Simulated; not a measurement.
# A ladder of settings on glassy Al2O3 (180 atoms)

Aim: see how far forces, energy, pressure and gap of glassy Al2O3 (180 atoms) move when the settings change, and what each change costs. A setting counts as converged where the r.m.s. difference of forces stays under 1 % of the r.m.s. force.

Program: an electronic-structure code. Level of theory: Kohn-Sham DFT, PBE, PAW (set soft_2), plane waves. Results are calculated unless marked as measured.

Measured values to set the calculation against. The mean number of oxygen atoms around aluminium in anodized alumina glass was determined from the peak areas of a solid-state aluminium NMR spectrum (“Structure of alumina glass”, 2022, PMC8752723): number of O about Al 4.73.

## Step 1: Starting point

The cell holds 180 atoms: 72 Al and 108 O. Cell: a = 12.596 Å, b = 12.596 Å, c = 12.596 Å, α = 90.0°, β = 90.0°, γ = 90.0°. 180 atoms (72 Al, 108 O) placed at random at 3.05 g/cm³, melted at 4500 K for 20 ps at fixed volume with the Morse and Coulomb pair potential with partial charges (Pedone, Malavasi, Menziani, Cormack and Segre, J. Phys. Chem. B 110, 11780 (2006)). Quenched from 4500 K to 300 K at 20 K/ps and fixed volume, held 5 ps. The starting density is a measured one.

Before any run, some limits are plain. The quench rate of 20 K/ps is orders of magnitude faster than experiment, which tends to freeze in extra defects. The network of bonds at the start is that of the classical potential that made the cell, and needn't be the one that DFT or experiment would give. Only the Γ point is sampled in the main run, in a cell whose shortest periodic width is 13 Å.

## Step 2: Plane-wave single point

The first run fixes the reference, at a cutoff of 420 eV.

input.yaml

```yaml
crystal:
  lattice:
    - [12.5958, 0.0, 0.0]
    - [0.0, 12.5958, 0.0]
    - [0.0, 0.0, 12.5958]
  atoms:
    - { symbol: Al, position: [0.09844, 0.35257, 0.8387] }
    - { symbol: Al, position: [0.63482, 0.66544, 0.25388] }
    - { symbol: Al, position: [0.86758, 0.36187, 0.7569] }
    - { symbol: Al, position: [0.92127, 0.41456, 0.98736] }
    - { symbol: Al, position: [0.47199, 0.66721, 0.40301] }
    - { symbol: Al, position: [0.22901, 0.5698, 0.77552] }
    - { symbol: Al, position: [0.94924, 0.81588, 0.67912] }
    - { symbol: Al, position: [0.31596, 0.52431, 0.01444] }
    - { symbol: Al, position: [0.53604, 0.65996, 0.96498] }
    - { symbol: Al, position: [0.82184, 0.52958, 0.31438] }
    - { symbol: Al, position: [0.21902, 0.123, 0.81561] }
    - { symbol: Al, position: [0.31332, 0.93582, 0.12234] }
    - { symbol: Al, position: [0.99822, 0.14109, 0.72606] }
    - { symbol: Al, position: [0.1506, 0.92797, 0.95966] }
    - { symbol: Al, position: [0.43311, 0.25217, 0.78411] }
    - { symbol: Al, position: [0.09677, 0.42427, 0.51597] }
    - { symbol: Al, position: [0.44478, 0.07908, 0.53462] }
    - { symbol: Al, position: [0.5131, 0.41166, 0.97793] }
    - { symbol: Al, position: [0.80821, 0.58622, 0.67625] }
    - { symbol: Al, position: [0.92797, 0.06018, 0.47744] }
    - { symbol: Al, position: [0.69168, 0.52859, 0.85164] }
    - { symbol: Al, position: [0.10083, 0.62934, 0.43104] }
    - { symbol: Al, position: [0.6795, 0.186, 0.77958] }
    - { symbol: Al, position: [0.79049, 0.16323, 0.5982] }
    - { symbol: Al, position: [0.58165, 0.85669, 0.10955] }
    - { symbol: Al, position: [0.60167, 0.39572, 0.67707] }
    - { symbol: Al, position: [0.18034, 0.76117, 0.63149] }
    - { symbol: Al, position: [0.91103, 0.93986, 0.89069] }
    - { symbol: Al, position: [0.89529, 0.74541, 0.35128] }
    - { symbol: Al, position: [0.42914, 0.16404, 0.18941] }
    - { symbol: Al, position: [0.89799, 0.29668, 0.4032] }
    - { symbol: Al, position: [0.62329, 0.10449, 0.01572] }
    [... 142 atom lines left out ...]
    - { symbol: O, position: [0.20658, 0.89103, 0.39632] }
    - { symbol: O, position: [0.8942, 0.71165, 0.21624] }
    - { symbol: O, position: [0.4678, 0.84475, 0.19663] }
    - { symbol: O, position: [0.98504, 0.09097, 0.15403] }
    - { symbol: O, position: [0.00287, 0.9348, 0.99709] }
    - { symbol: O, position: [0.06912, 0.8403, 0.60198] }
kpoints:
  mp_grid: { grid: [1, 1, 1] }
hamiltonian:
  xc: pbe
scf:
  occupations: { method: fixed }
output:
  forces: true
  stress: true
  populations: true
  dos:
    method: { smearing: { sigma: 0.15 } }
    de: 0.1
    projected: { site_lists: { Al: [Al], O: [O] } }
  eigenvalues: true
  write_density: true
  write_potential: true
  volumetric_format: npy
```

Started as:

```bash
$ dft run input.yaml --threads 4 --pin off --max-ram 8192MiB --backend cpu --events-out ev --progress --plain --runs-dir out
```

Numbers of over 12 decimals in the logs are rounded to 6 here.

The program printed:

```text
Engine: dft, aarch64-unknown-linux-gnu
Pseudopotentials: kind: paw
Pseudopotential: Al, paw, valence charge 3, recommended cutoff 420 eV (normal), Al.paw
Pseudopotential: O, paw, valence charge 6, recommended cutoff 420 eV (normal), O.paw
Functional definition: PBE
  parameter kappa = 0.804
  parameter beta = 0.066725
  exchange = pbe_x(kappa = kappa, mu = beta*pi^2/3)
  correlation = pbe_c(beta = beta)
Crystal: 180 atoms, lattice volume = 1998.376 Å³
Basis set: ecut = 420 eV, 39127 PW (Γ), exchange–correlation on 180×180×180 points (8 copies of the dense FFT grid, shifted against one another)
Bands: 612, of which v1, the nominal top of the filled ones, is band 432 counted from 1 (431 counted from 0)
Symmetry: 1 space group operations
Space group: P1 (ITA 1), of the structure as read, at distance tolerance 1.3e-4 Å
k-points: 1
Non-local potential: Al, projectors of the file, l = 0: 2, l = 1: 2, l = 2: 1
Non-local potential: O, projectors of the file, l = 0: 2, l = 1: 2, l = 2: 1
PAW form: soft (Blöchl's): semilocal exchange-correlation on the pseudo side does not see the compensation charge
PAW one-centre angular grid: Al, 110 points (default); XC on 64 Gauss nodes
PAW one-centre angular grid: O, 110 points (default); XC on 64 Gauss nodes
Initial density: superposition of atomic densities (neutral atoms: chi_scale 0, normalization atom), corrected by the library's trained network
Initial wavefunctions: pseudopotential atomic-orbital guess
Functional: x = pbe(κ = 0.804, μ = 0.219515), c = pbe(β = 0.066725)
SCF iter   1: F=—  HF=-100217.536547 eV  |F-HF|=—  |Δ(HF+E_count)|=         —  Δρ=2.47e-3  dr2=1.90e-1  ethr=1.77e-3  ⟨swp⟩=5.0  Hψ=2209  notcnv=0  defer=178
preconditioner: auto → Resta (q_TF=auto, 2.372 Å⁻¹)  ε∞=3.5  [insulator: Δε(μ)=3.055 eV  Ē_g=15.563 eV  n_scr=460 (ndim 8)  ℏωp=24.4 eV  f_vac=0.036  ε∞_Penn≈3.5]
SCF iter   2: F=—  HF=-100217.512035 eV  |F-HF|=—  |Δ(HF+E_count)|=   2.45e-2  Δρ=1.35e-3  dr2=4.51e-2  ethr=2.20e-5  ⟨swp⟩=2.0  Hψ=1138  notcnv=0  defer=178
SCF iter   3: F=—  HF=-100217.513567 eV  |F-HF|=—  |Δ(HF+E_count)|=   1.53e-3  Δρ=5.97e-4  dr2=1.21e-2  ethr=5.22e-6  ⟨swp⟩=3.0  Hψ=783  notcnv=0  defer=178
SCF iter   4: F=—  HF=-100217.512651 eV  |F-HF|=—  |Δ(HF+E_count)|=   9.16e-4  Δρ=1.84e-4  dr2=7.11e-4  ethr=1.40e-6  ⟨swp⟩=3.0  Hψ=786  notcnv=0  defer=178
SCF iter   5: F=—  HF=-100217.512794 eV  |F-HF|=—  |Δ(HF+E_count)|=   1.44e-4  Δρ=1.28e-4  dr2=2.55e-4  ethr=8.23e-8  ⟨swp⟩=2.0  Hψ=827  notcnv=0  defer=178
SCF iter   6: F=—  HF=-100217.512761 eV  |F-HF|=—  |Δ(HF+E_count)|=   3.34e-5  Δρ=2.56e-5  dr2=1.38e-5  ethr=2.96e-8  ⟨swp⟩=2.0  Hψ=817  notcnv=0  defer=174
SCF iter   7: F=—  HF=-100217.512956 eV  |F-HF|=—  |Δ(HF+E_count)|=   1.95e-4  Δρ=1.21e-5  dr2=2.46e-6  ethr=1.59e-9  ⟨swp⟩=2.0  Hψ=1044  notcnv=0  defer=173
SCF iter   8: F=—  HF=-100217.512957 eV  |F-HF|=—  |Δ(HF+E_count)|=   1.66e-6  Δρ=6.90e-6  dr2=7.90e-7  ethr=2.85e-10  ⟨swp⟩=2.0  Hψ=870  notcnv=0  defer=173
SCF iter   9: F=-100217.512958 eV  HF=-100217.512958 eV  |F-HF|=2.61e-8  |Δ(HF+E_count)|=   1.66e-7  Δρ=1.59e-6  dr2=4.67e-8  ethr=1.16e-11  ⟨swp⟩=19.0  Hψ=5697  notcnv=0
SCF 1 converged in 9 iterations: F = -100217.512958 eV  dr2 = 4.67e-8
  greatest PAW one-centre occupation: 0.866 electrons in one spin orbital (limit 2), on the O atom at site 136 (counted from 0), in its partial waves of l = 0
SCF converged after 9 iterations
Free energy (F): -100217.512958 eV
Harris-Foulkes:  -100217.512958 eV  (|F-HF|=2.61e-8)
Internal energy: -100217.512958 eV  (E = F + TS)
E sigma→0 (E₀):  -100217.512958 eV
Fermi energy:    5.610598 eV
--- Per-component energies (eV) ---
  E_band       = -1462.597001
  E_kinetic    = 21101.223252
  E_local      = -47038.917965  (includes V_loc(G=0)·N_el)
  E_nonlocal   = 5891.911849
  E_hartree    = 17610.982560
  E_xc         = -10959.692034
  E_vxc        = -12422.838902  (∫ρ·V_xc dr)
  E_paw        = -50809.076073  (= ΣΔE_a)
  E_vpaw       = -4216.198937  (= ΣTr[D̂ρ^β])
  E_aug_tail   = 0.272597  (compensation charges beyond the density's cutoff)
  E_ewald      = -36014.217144
  E_smearing   = -0.000000  (= −TS)
  E_closure    = -0.000000  (closes the sum)
  Σ components = -100217.512958   (vs F -100217.512958, Δ=0.00e0)
--- Forces (eV/Å), atoms counted from 1 ---
  atom   1  Al     2.01038069    -0.39720642     1.08993734
  atom   2  Al    -0.01710734    -0.45553748    -1.67256242
  atom   3  Al     0.30941981     0.44310953     1.32543078
  atom   4  Al    -0.37880731    -0.09418932     0.60605393
  atom   5  Al    -0.64967543    -0.94997082     0.39307700
  atom   6  Al     0.19240355     0.37041738     1.52992789
  atom   7  Al     1.29491119    -0.58785720     0.79038512
  atom   8  Al    -2.47196989     0.70371744     0.99469664
  atom   9  Al     0.82625993    -0.32400736    -0.98997290
  atom  10  Al    -0.18235556     0.95566925     1.34729500
  atom  11  Al     1.12394229    -1.32168750     0.24163163
  atom  12  Al    -0.74605726    -0.62560025    -1.70543497
  atom  13  Al     0.65844723     1.02729534     0.38094760
  atom  14  Al    -2.97312637    -1.36769325     1.56833231
[...]
atom 179  O      0.84670538    -0.26924506    -0.33338276
  atom 180  O     -0.34163893    -0.17906227     0.23737273
  max |Σ_I F_I| component: 1.40e-4 eV/Å
--- Stress (GPa, compression-positive) ---
        6.598074      -0.665488       1.319939
       -0.665479       4.071692      -0.212213
        1.319938      -0.212223       2.655861
  P = ⅓ Tr σ = 4.4419 GPa (44.419 kbar)
--- Band table (eV) ---
  k-point 0: bands = ["-14.3226", "-14.1223", "-14.0723", "-14.0023", [... 596 levels ...], "16.1363", "16.1575", "16.1961", "16.2125", "16.2317", "16.2451", "16.2631", "16.3129", "16.3520", "16.3823", "16.3921", "16.4199"]
--- Löwdin populations: 180 sites ---
  site symbol       q [e]
     0     Al      1.5955
     1     Al      1.6032
     2     Al      1.6416
[...]
179      O      6.8432
  spilling = 0.008376 (of n_electrons = 864.000000)
```

Wall time 56 s (4 threads of Arm Neoverse V2, shared host); peak memory 3.3 GiB; 3.7 min of CPU time.

In the SCF lines HF is the Harris–Foulkes energy and dr2 the Hartree energy of the density residual, in eV; the loop may stop once dr2 is under the threshold and the program's other checks hold. Hψ counts applications of the Hamiltonian.

The run gave:

```
free energy                                      : -100217.5130 eV
free energy per atom                             : -556.7640 eV/atom
SCF cycles                                       : 9
pressure                                         : 4.442 GPa
r.m.s. force component                           : 0.9606 eV/Å
longest force                                    : 3.779 eV/Å
Fermi energy                                     : 5.611 eV
gap (highest filled to lowest empty level) : 2.901 eV
spilling of the projection                       : 0.008376
```

The r.m.s. force component of 0.96 eV/Å and the pressure of 4.4 GPa set the scale for the differences below.

## Step 3: Cutoff 350 eV

The basis is cut, and this run measures the price in accuracy. It goes from 420 to 350 eV.

Changes to input.yaml since step 2:

```diff
@@ -22,4 +22,3 @@
   eigenvalues: true
-  write_density: true
-  write_potential: true
-  volumetric_format: npy
+basis:
+  ecutwfc: "350 eV"
```

The program printed:

```text
Warning: basis.ecutwfc = 350 eV is below the records' recommended 420 eV, and the density's cutoff is lower with it unless basis.ecutrho_ratio is high enough to keep the records' density cutoff: compare with a run at a higher cutoff
[...]
Crystal: 180 atoms, lattice volume = 1998.376 Å³
Basis set: ecut = 350 eV, 29711 PW (Γ), exchange–correlation on 160×160×160 points (8 copies of the dense FFT grid, shifted against one another)
Bands: 612, of which v1, the nominal top of the filled ones, is band 432 counted from 1 (431 counted from 0)
Symmetry: 1 space group operations
[...]
k-points: 1
[...]
SCF iter   1: F=—  HF=-100207.782501 eV  |F-HF|=—  |Δ(HF+E_count)|=         —  Δρ=5.86e-3  dr2=2.79e-1  ethr=1.77e-3  ⟨swp⟩=5.0  Hψ=2206  notcnv=0  defer=178
[...]
SCF iter   9: F=—  HF=-100207.850748 eV  |F-HF|=—  |Δ(HF+E_count)|=   4.79e-7  Δρ=4.13e-6  dr2=2.64e-7  ethr=7.40e-11  ⟨swp⟩=2.0  Hψ=871  notcnv=0  defer=173
SCF iter  10: F=-100207.850748 eV  HF=-100207.850748 eV  |F-HF|=1.08e-8  |Δ(HF+E_count)|=   2.41e-8  Δρ=9.91e-7  dr2=1.48e-8  ethr=1.16e-11  ⟨swp⟩=15.0  Hψ=4189  notcnv=0
SCF 1 converged in 10 iterations: F = -100207.850748 eV  dr2 = 1.48e-8
[...]
SCF converged after 10 iterations
Free energy (F): -100207.850748 eV
[...]
Internal energy: -100207.850748 eV  (E = F + TS)
E sigma→0 (E₀):  -100207.850748 eV
Fermi energy:    5.610948 eV
[...]
Σ components = -100207.850748   (vs F -100207.850748, Δ=0.00e0)
--- Forces (eV/Å), atoms counted from 1 ---
  atom   1  Al     2.00599382    -0.38772888     1.09979029
  atom   2  Al    -0.01664154    -0.45879744    -1.68382758
  atom   3  Al     0.30807318     0.44162778     1.33511150
  atom   4  Al    -0.38348140    -0.09960659     0.61969720
[...]
atom 180  O     -0.33652308    -0.18443809     0.22758216
  max |Σ_I F_I| component: 3.25e-4 eV/Å
--- Stress (GPa, compression-positive) ---
        6.497084      -0.676808       1.331545
       -0.676799       3.942356      -0.217128
        1.331545      -0.217138       2.538649
  P = ⅓ Tr σ = 4.3260 GPa (43.260 kbar)
--- Band table (eV) ---
[...]
--- Löwdin populations: 180 sites ---
  site symbol       q [e]
     0     Al      1.5908
     1     Al      1.5988
     2     Al      1.6372
[...]
179      O      6.8482
  spilling = 0.008101 (of n_electrons = 864.000000)
```

It took 44 s on 4 threads; peak memory 2.6 GiB.

The program notes that the cutoff lies under the one recommended for these potentials.

Forces differ from the reference by 10 meV/Å r.m.s., 1.1 % of their size, over a tolerance of 1 %; the energy by +54 meV/atom, the pressure by -0.12 GPa and the gap by -0.010 eV.

## Step 4: Cutoff 600 eV

A higher cutoff tests whether the basis of the reference is converged. It goes from 420 to 600 eV.

Changes to input.yaml since step 3:

```diff
@@ -18,3 +18,3 @@
   dos:
-    method: { smearing: { sigma: 0.15 } }
+    method: { smearing: { sigma: 0.08 } }
     de: 0.1
@@ -23,2 +23,2 @@
 basis:
-  ecutwfc: "350 eV"
+  ecutwfc: "600 eV"
```

The program printed:

```text
[...]
Crystal: 180 atoms, lattice volume = 1998.376 Å³
Basis set: ecut = 600 eV, 66635 PW (Γ), exchange–correlation on 216×216×216 points (8 copies of the dense FFT grid, shifted against one another)
Bands: 612, of which v1, the nominal top of the filled ones, is band 432 counted from 1 (431 counted from 0)
Symmetry: 1 space group operations
[...]
k-points: 1
[...]
SCF iter   1: F=—  HF=-100218.167924 eV  |F-HF|=—  |Δ(HF+E_count)|=         —  Δρ=2.61e-3  dr2=1.93e-1  ethr=1.77e-3  ⟨swp⟩=5.0  Hψ=2213  notcnv=0  defer=178
[...]
SCF iter   8: F=—  HF=-100218.136916 eV  |F-HF|=—  |Δ(HF+E_count)|=   1.31e-6  Δρ=6.62e-6  dr2=7.35e-7  ethr=2.75e-10  ⟨swp⟩=2.0  Hψ=870  notcnv=0  defer=173
SCF iter   9: F=-100218.136917 eV  HF=-100218.136917 eV  |F-HF|=4.58e-8  |Δ(HF+E_count)|=   1.66e-7  Δρ=1.25e-6  dr2=3.96e-8  ethr=1.16e-11  ⟨swp⟩=16.0  Hψ=4163  notcnv=0
SCF 1 converged in 9 iterations: F = -100218.136917 eV  dr2 = 3.96e-8
[...]
SCF converged after 9 iterations
Free energy (F): -100218.136917 eV
[...]
Internal energy: -100218.136917 eV  (E = F + TS)
E sigma→0 (E₀):  -100218.136917 eV
Fermi energy:    5.610617 eV
[...]
Σ components = -100218.136917   (vs F -100218.136917, Δ=0.00e0)
--- Forces (eV/Å), atoms counted from 1 ---
  atom   1  Al     2.01085528    -0.39722212     1.09079281
  atom   2  Al    -0.01675444    -0.45586275    -1.67317456
  atom   3  Al     0.30954357     0.44265744     1.32588932
  atom   4  Al    -0.37924118    -0.09437871     0.60693048
[...]
atom 180  O     -0.34174175    -0.17866267     0.23606731
  max |Σ_I F_I| component: 1.03e-4 eV/Å
--- Stress (GPa, compression-positive) ---
        6.599234      -0.667059       1.320746
       -0.667050       4.074701      -0.212997
        1.320745      -0.213006       2.657543
  P = ⅓ Tr σ = 4.4438 GPa (44.438 kbar)
--- Band table (eV) ---
[...]
--- Löwdin populations: 180 sites ---
  site symbol       q [e]
     0     Al      1.5963
     1     Al      1.6040
     2     Al      1.6425
[...]
179      O      6.8422
  spilling = 0.008423 (of n_electrons = 864.000000)
```

Elapsed: 89 s, on 4 threads; peak memory 5 GiB; 5.8 min of CPU time.

Forces differ from the reference by 0.64 meV/Å r.m.s., 0.067 % of their size, well within a tolerance of 1 %; the energy by -3.5 meV/atom. It took 89 s and 9 cycles; the reference's time can't be set against it, since the two runs asked for unlike analyses.

## Step 5: Dispersion D3(BJ)

Semilocal functionals miss long-range dispersion, so a term for it is added. Such a term doesn't depend on the density, so the levels stay.

This step: Kohn-Sham DFT, PBE+D3(BJ), PAW (set soft_2), plane waves.

Changes to input.yaml since step 4:

```diff
@@ -11,2 +11,3 @@
   xc: pbe
+  dispersion: d3bj
 scf:
@@ -22,3 +23 @@
   eigenvalues: true
-basis:
-  ecutwfc: "600 eV"
```

The program printed:

```text
[...]
Crystal: 180 atoms, lattice volume = 1998.376 Å³
Basis set: ecut = 420 eV, 39127 PW (Γ), exchange–correlation on 180×180×180 points (8 copies of the dense FFT grid, shifted against one another)
Bands: 612, of which v1, the nominal top of the filled ones, is band 432 counted from 1 (431 counted from 0)
Symmetry: 1 space group operations
[...]
k-points: 1
[...]
SCF iter   1: F=—  HF=-100250.059061 eV  |F-HF|=—  |Δ(HF+E_count)|=         —  Δρ=2.47e-3  dr2=1.90e-1  ethr=1.77e-3  ⟨swp⟩=5.0  Hψ=2209  notcnv=0  defer=178
[...]
SCF iter   8: F=—  HF=-100250.035472 eV  |F-HF|=—  |Δ(HF+E_count)|=   1.66e-6  Δρ=6.90e-6  dr2=7.90e-7  ethr=2.85e-10  ⟨swp⟩=2.0  Hψ=870  notcnv=0  defer=173
SCF iter   9: F=-100250.035472 eV  HF=-100250.035472 eV  |F-HF|=2.62e-8  |Δ(HF+E_count)|=   1.66e-7  Δρ=1.60e-6  dr2=4.68e-8  ethr=1.16e-11  ⟨swp⟩=15.0  Hψ=4127  notcnv=0
SCF 1 converged in 9 iterations: F = -100250.035472 eV  dr2 = 4.68e-8
[...]
SCF converged after 9 iterations
Free energy (F): -100250.035472 eV
[...]
Internal energy: -100250.035472 eV  (E = F + TS)
E sigma→0 (E₀):  -100250.035472 eV
Fermi energy:    5.610598 eV
[...]
Σ components = -100250.035472   (vs F -100250.035472, Δ=0.00e0)
--- Forces (eV/Å), atoms counted from 1 ---
  atom   1  Al     2.01438064    -0.38121766     1.09493200
  atom   2  Al    -0.02783282    -0.44852220    -1.67941625
  atom   3  Al     0.31219196     0.45150107     1.32778054
  atom   4  Al    -0.37821761    -0.07666306     0.60906100
[...]
atom 180  O     -0.34440646    -0.18360927     0.23677695
  max |Σ_I F_I| component: 1.38e-4 eV/Å
--- Stress (GPa, compression-positive) ---
        3.884153      -0.661030       1.315576
       -0.661021       1.359906      -0.214074
        1.315576      -0.214083      -0.064878
  P = ⅓ Tr σ = 1.7264 GPa (17.264 kbar)
--- Band table (eV) ---
[...]
--- Löwdin populations: 180 sites ---
  site symbol       q [e]
     0     Al      1.5955
     1     Al      1.6032
     2     Al      1.6416
[...]
179      O      6.8432
  spilling = 0.008376 (of n_electrons = 864.000000)
```

Run time: 56 s. Hardware: 4 threads; peak memory 3.3 GiB; 3.6 min of CPU time.

Forces differ from the reference by 5.5 meV/Å r.m.s., 0.57 % of their size; the pressure by -2.7 GPa.

(Part 1 of 4 ends here.)

[Logs are printed without paths, hosts, clocks, repeated set-up lines and the standing remarks that a program may print on its own settings, such as how far it seeks lower states.]

[Hosts, paths, dates, database ids (printed as entryN), source tags and the programs' standing remarks are cut or masked in the printed files.]
